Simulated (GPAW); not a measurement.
# PbI2 (P-3m1): ε∞ against the local-field cutoff

The size of the dielectric matrix of PbI2 (P-3m1) is raised step by step, on the same bands. x, y and z are the Cartesian axes of the input cell.

Cell: a, b, c = 4.555, 4.555, 6.977 Å (primitive vectors), 3 atoms.

Method: GPAW 26.7.0, PBE, RPA, k-mesh 9×9×5, Lorentzian half width 0.15 eV.

Launch of the response step: `OMP_NUM_THREADS=1 python df.py`. The series took 24.3 min in all, its band step included, on 1 thread of Arm Neoverse V1, with other jobs on the host.

```
cutoff (eV)  time of the step (s)  ε∞ along x
         10                    60      7.2563
         20                    61      6.4603
         40                    67      6.3766
         60                    67      6.2473
        100                   105      6.2144
        150                   226           ?
```

The number of plane waves grows as cutoff^(3/2); a common extrapolation takes the result as linear in its inverse.

Working, on the rows shown:

| x = cutoff^(−3/2) (eV^−3/2) | y = ε∞ |
| --- | --- |
| 0.0316228 | 7.2563 |
| 0.0111803 | 6.4603 |
| 0.00395285 | 6.3766 |
| 0.00215166 | 6.2473 |
| 0.001 | 6.2144 |

Means: x̄ = 0.0099815, ȳ = 6.511. Σ(x − x̄)(y − ȳ) = 0.02161, Σ(x − x̄)² = 0.0006481. Slope = 0.02161 / 0.0006481 = 33.34; intercept = ȳ − slope · x̄ = 6.1782. The line misses the rows shown by at most 0.091.

Question: Fill in the last column of the withheld row.

Answer: At x = 0.00054433 the line gives y = 6.1963. The run gave 6.2118, so the extrapolation is off by 0.015, 1.5 % of the range in the table.

Refitted with all rows, the slope is 33.17 and the intercept 6.1822. The line reaches 6.182 at infinite cutoff, 0.5 % from the last run, while the last two runs differ by 0.04 %. ε∞ moves in steps as shells of reciprocal vectors enter, so the limit is good only to about the larger of these. Excitons are left out. The values come from a sum over the points of one k-mesh and carry its error, which grows as the direct gap shrinks. Spin-orbit coupling is left out.

[Logs are printed without paths, hosts, clocks, repeated set-up lines and the standing remarks that a program may print on its own settings, such as how far it seeks lower states.]
